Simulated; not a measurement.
# Thermal amplitudes and Debye–Waller factors of Zn and Se in zinc-blende ZnSe at 300 K from the self force constants

## Problem

In an X-ray study of a ZnSe crystal or film, thermal motion weakens the reflections at high angle. Vacancies, mixed site occupation and static disorder also change the intensities, so the thermal part must be known before the rest can be interpreted. A full phonon calculation gives it. A cheaper route uses one number per atom, the self force constant $\Phi$: the restoring force per unit displacement when that atom alone is moved.

The crystal has the zinc-blende structure (space group F-43m). The force constants are computed; the structure used goes back to an entry of the Crystallography Open Database.

| quantity | symbol | value | unit | origin |
| --- | --- | --- | --- | --- |
| temperature | $T$ | 300 | K | chosen condition |
| sin θ/λ of a reflection | $\sin\theta/\lambda$ | 0.6 | 1/Å | chosen condition |
| shortest interatomic distance | $d$ | 2.411 | Å | computed [1] |
| highest frequency of the computed spectrum | $\tilde\nu_{\max}$ | 252.3 | cm⁻¹ | computed [1] |
| geometric mean frequency of the spectrum | $\tilde\nu_{\log}$ | 138.9 | cm⁻¹ | computed [1] |
| mass of Se | $M_{\rm Se}$ | 78.971 | u | tabulated atomic mass (natural abundance) |
| self force constant of Se, a third of the trace | $\Phi_{\rm Se}$ | 9.338 | eV/Å² | computed [1] |
| mass of Zn | $M_{\rm Zn}$ | 65.380 | u | tabulated atomic mass (natural abundance) |
| self force constant of Zn, a third of the trace | $\Phi_{\rm Zn}$ | 6.870 | eV/Å² | computed [1] |

[1] Computed: unnamed code, DFT LDA, scalar-relativistic, plane waves, PAW.

Constants: $\hbar$ = 1.0546×10⁻³⁴ J s; $k_B$ = 1.3806×10⁻²³ J/K; $u$ = 1.6605×10⁻²⁷ kg; $e$ = 1.6022×10⁻¹⁹ C.

1. Relate the mean-square amplitude $U=\langle u^2\rangle$ along one direction, and $\Phi$, to the atom's vibrational spectrum. Show that an Einstein oscillator with this $\Phi$ gives a lower bound to $U$.
2. Find the Einstein amplitudes of Se and Zn at 300 K.
3. Replace the single frequency by a Debye spectrum with the same $\Phi$ and find the amplitudes again.
4. Find the $B$ factors and the damping at the given $\sin\theta/\lambda$, and compare the displacement of Se with the bond length.
5. Decide whether either estimate can replace the sum over the full phonon spectrum.

## Amplitude and force constant as moments of one spectrum

In the harmonic approximation the potential energy is $\frac12\sum_{ij}\Phi_{ij}u_iu_j$, where $i$ labels an atom and a direction. The matrix $D_{ij}=\Phi_{ij}/\sqrt{M_iM_j}$ has eigenvalues $\omega_s^2$ and orthonormal real eigenvectors $c_{is}$, so that

$$u_i=\frac{1}{\sqrt{M_i}}\sum_s c_{is}Q_s .$$

Each $Q_s$ is an independent oscillator. Half its mean energy is potential:

$$\tfrac12\omega_s^2\langle Q_s^2\rangle=\tfrac12\cdot\frac{\hbar\omega_s}{2}\coth\frac{\hbar\omega_s}{2k_BT}.$$

The weights $c_{is}^2$ add up to one over all modes and define the atom's projected spectrum. With $\langle\dots\rangle$ for the average over it,

$$U=\frac{\hbar}{2M}\left\langle\frac{1}{\omega}\coth\frac{\hbar\omega}{2k_BT}\right\rangle .$$

The diagonal element of $D$ gives the second relation:

$$\frac{\Phi}{M}=\sum_s c_{is}^2\,\omega_s^2=\langle\omega^2\rangle .$$

The tetrahedral site makes $\Phi$ equal in all directions.

For the bound, expand the hyperbolic cotangent in partial fractions:

$$\frac{1}{\omega}\coth\frac{\hbar\omega}{2k_BT}=\frac{2k_BT}{\hbar}\sum_{n=-\infty}^{\infty}\frac{1}{\omega^2+\nu_n^2},\qquad \nu_n=\frac{2\pi nk_BT}{\hbar}.$$

Every term is a convex function of $\omega^2$, so its average is at least its value at $\langle\omega^2\rangle$. Putting all weight at $\omega_E^2=\Phi/M$ therefore gives the smallest $U$ compatible with $\Phi$, at any temperature. Physically, this atom vibrates in a cage of fixed neighbours, whereas real neighbours yield. The classical limit is the term $n=0$:

$$U=\frac{k_BT}{M}\langle\omega^{-2}\rangle\ge\frac{k_BT}{\Phi}.$$

## Fixed neighbours: the Einstein amplitudes

With $k_B\Theta_E=\hbar\sqrt{\Phi/M}$,

$$U_E=\frac{\hbar^2}{2Mk_B\Theta_E}\coth\frac{\Theta_E}{2T}.$$

A force constant in eV/Å² is multiplied by $1.6022\times10^{-19}\times10^{20}$ to obtain J/m². For Se,

$$\Theta_E=\frac{1.0546\times10^{-34}}{1.3806\times10^{-23}}\sqrt{\frac{9.338\times1.6022\times10^{-19}\times10^{20}}{78.971\times1.6605\times10^{-27}}}=258.0\ \text{K}.$$

The argument of the hyperbolic cotangent is $258.0/600=0.4300$, and $\coth y=(e^{2y}+1)/(e^{2y}-1)$ gives 2.467. Then

$$U_E=\frac{(1.0546\times10^{-34})^2\times2.467}{2\times78.971\times1.6605\times10^{-27}\times1.3806\times10^{-23}\times258.0}\times10^{20}=0.00294\ \text{Å}^2,$$

where $10^{20}$ converts m² to Å². For Zn,

$$\Theta_E=\frac{1.0546\times10^{-34}}{1.3806\times10^{-23}}\sqrt{\frac{6.870\times1.6022\times10^{-19}\times10^{20}}{65.380\times1.6605\times10^{-27}}}=243.2\ \text{K},$$

and with $\coth0.4053=2.601$,

$$U_E=\frac{(1.0546\times10^{-34})^2\times2.601}{2\times65.380\times1.6605\times10^{-27}\times1.3806\times10^{-23}\times243.2}\times10^{20}=0.00397\ \text{Å}^2.$$

## Moving neighbours: the Debye amplitudes

The normalized Debye spectrum is $g(\omega)=3\omega^2/\omega_D^3$ up to $\omega_D$. Its second moment is

$$\int_0^{\omega_D}\frac{3\omega^4}{\omega_D^3}\,d\omega=\frac35\omega_D^2,\qquad\text{hence}\qquad \omega_D^2=\frac53\frac{\Phi}{M}.$$

Writing $\coth(t/2)=1+2/(e^t-1)$, with $t=\hbar\omega/k_BT$, $k_B\Theta=\hbar\omega_D$ and $x=\Theta/T$, gives

$$U_D=\frac{3\hbar}{2M\omega_D^3}\left[\frac{\omega_D^2}{2}+2\left(\frac{k_BT}{\hbar}\right)^2\int_0^x\frac{t\,dt}{e^t-1}\right]
=\frac{3\hbar^2T}{Mk_B\Theta^2}\left[\phi(x)+\frac x4\right],$$

where $\phi(x)=\frac1x\int_0^x t\,dt/(e^t-1)$. The integrand is $1-t/2+t^2/12-t^4/720+\dots$, and integration term by term yields

$$\phi(x)+\frac x4=1+\frac{x^2}{36}-\frac{x^4}{3600}+\dots$$

For Se,

$$x=\sqrt{\tfrac53}\times\frac{258.0}{300}=1.110,\qquad \phi+\frac x4=1+\frac{1.110^2}{36}-\frac{1.110^4}{3600}=1.034,$$

$$U_D=\frac{3\times(1.0546\times10^{-34})^2\times1.034}{78.971\times1.6605\times10^{-27}\times1.3806\times10^{-23}\times300\times1.110^2}\times10^{20}=0.00516\ \text{Å}^2.$$

For Zn,

$$x=\sqrt{\tfrac53}\times\frac{243.2}{300}=1.047,\qquad \phi+\frac x4=1+\frac{1.047^2}{36}-\frac{1.047^4}{3600}=1.030,$$

$$U_D=\frac{3\times(1.0546\times10^{-34})^2\times1.030}{65.380\times1.6605\times10^{-27}\times1.3806\times10^{-23}\times300\times1.047^2}\times10^{20}=0.00697\ \text{Å}^2.$$

The classical limit provides a check. There $\langle\omega^{-2}\rangle=3/\omega_D^2$, so $U_D=\frac95k_BT/\Phi$, which is 1.8 times the Einstein value. The ratio found for Se, $0.00516/0.00294\approx1.8$, agrees with this to two figures. At 300 K the mass has therefore nearly dropped out: Zn moves more than Se because it is held less stiffly, not because it is lighter.

## Damping of the reflections

A harmonic displacement has a Gaussian distribution, so $\langle e^{iqu}\rangle=e^{-q^2U/2}$. With $q=4\pi\sin\theta/\lambda$, the atom's scattering amplitude is damped by $\exp[-B(\sin\theta/\lambda)^2]$, where $B=8\pi^2U$. The Debye estimate for Se is

$$B=8\pi^2\times0.00516=0.407\ \text{Å}^2.$$

If all atoms had this $B$, the intensity would be multiplied by

$$e^{-2W}=\exp(-2\times0.407\times0.6^2)=0.746 .$$

The amplitude factor of Se is the square root of this, about 0.86. For Zn, $B$ is larger in the ratio of the amplitudes, $0.00697/0.00516$; this makes it roughly 0.55 Å² and the amplitude factor roughly 0.82.

The three-dimensional displacement of Se relative to the bond length is

$$\frac{\sqrt{3U_D}}{d}=\frac{\sqrt{3\times0.00516}}{2.411}=0.052 .$$

## Comparison with the full phonon spectrum

The reference is a computed harmonic sum over all phonons, not a measurement. It comes from the same linear-response calculation as the force constants.

The runs behind the computed values (settings):

| task | program | k mesh | q mesh or supercell | cutoff | occupations | volume an atom (Å³) | gap on the mesh (eV) |
| --- | --- | --- | --- | --- | --- | --- | --- |
| phonons by linear response | unnamed code | 12×12×12 | 3×3×3 | 420 eV | fixed | 21.572 | 1.25 |

| quantity | estimate | reference | unit | estimate less reference |
| --- | --- | --- | --- | --- |
| Einstein amplitude of Se, against the sum over the full harmonic spectrum (a third of the trace of U) | 0.00294 | 0.0103 (a) | Å² | −0.00736 (−71 %) |
| Debye amplitude of Se, against the same | 0.00516 | 0.0103 (a) | Å² | −0.00514 (−50 %) |
| Einstein amplitude of Zn, against the sum over the full harmonic spectrum (a third of the trace of U) | 0.00397 | 0.0132 (a) | Å² | −0.00923 (−70 %) |
| Debye amplitude of Zn, against the same | 0.00697 | 0.0132 (a) | Å² | −0.00623 (−47 %) |

(a) Full calculation, as in [1].

Neither estimate can replace the full sum. The Einstein values are too small by a factor of more than three, the Debye values by about two. For Se, the fuller calculation thus doubles $B$ to about 0.8 Å² and lowers the intensity factor to about 0.56. What survives is the order of the atoms: the Zn-to-Se ratio is $0.00697/0.00516\approx1.4$ in the Debye estimate and $0.0132/0.0103\approx1.3$ in the reference.

The main cause is the shape of the spectrum. Zinc-blende semiconductors have low, rather flat transverse acoustic branches. These dominate $\langle\omega^{-2}\rangle$, while the stiff optical modes contribute strongly to $\Phi$ and little to the amplitude. The computed geometric mean frequency supports this. For a Debye spectrum it is $\omega_De^{-1/3}$, because the average of $\ln(\omega/\omega_D)$ is $-1/3$. The two Debye spectra used here would put it near 160 cm⁻¹; the computed value is 138.9 cm⁻¹.

The reference has its own errors. Its finite mesh misses part of the longest waves, whose contribution converges slowly, so on this account it is too low and the true shortfall is larger. The phonon interpolation from a 3×3×3 mesh also lacks the quadrupole term, which can alter the acoustic branches of a piezoelectric crystal such as ZnSe; the sign of that effect is not established here. Errors of the LDA force constants enter both sides and largely escape this test, but they matter for a real crystal: a 10 % error in the soft frequencies would change $U$ by about 20 %.

## Range of validity

The expression for $U$ as a spectral average holds while the motion is harmonic. On heating, $U$ first grows in proportion to $T$; then thermal expansion and anharmonicity take over, and the distribution need no longer be Gaussian.

The short series for $\phi+x/4$ serves down to roughly 100 K. Below that the integral must be evaluated numerically, and as $T\to0$ the Debye amplitude tends to the zero-point value $3\hbar^2/(4Mk_B\Theta)$. The spectral shape matters less there, because $U$ then depends on $\langle\omega^{-1}\rangle$ instead of $\langle\omega^{-2}\rangle$.

The bulk force constants do not apply to atoms at surfaces, which matter in very small particles, or next to dopants and vacancies. In alloys and defective crystals, static displacements add to the measured $B$ and remain when the crystal is cooled.

Wall times in the study that this comes from, which may hold more runs than are used here (LDA, ZnSe, 2 atoms, cutoff 420 eV), all on 4 threads of Arm Neoverse V1, shared host:

| run | k-mesh | q-mesh | runs | wall time |
| --- | --- | --- | --- | --- |
| cell relaxation | 8×8×8 | – | 2 | 1.6 to 3.8 s each |
| cell relaxation | 12×12×12 | – | 1 | 3.5 s |
| DFPT phonons | 12×12×12 | 3×3×3 | 1 | 2.5 min |
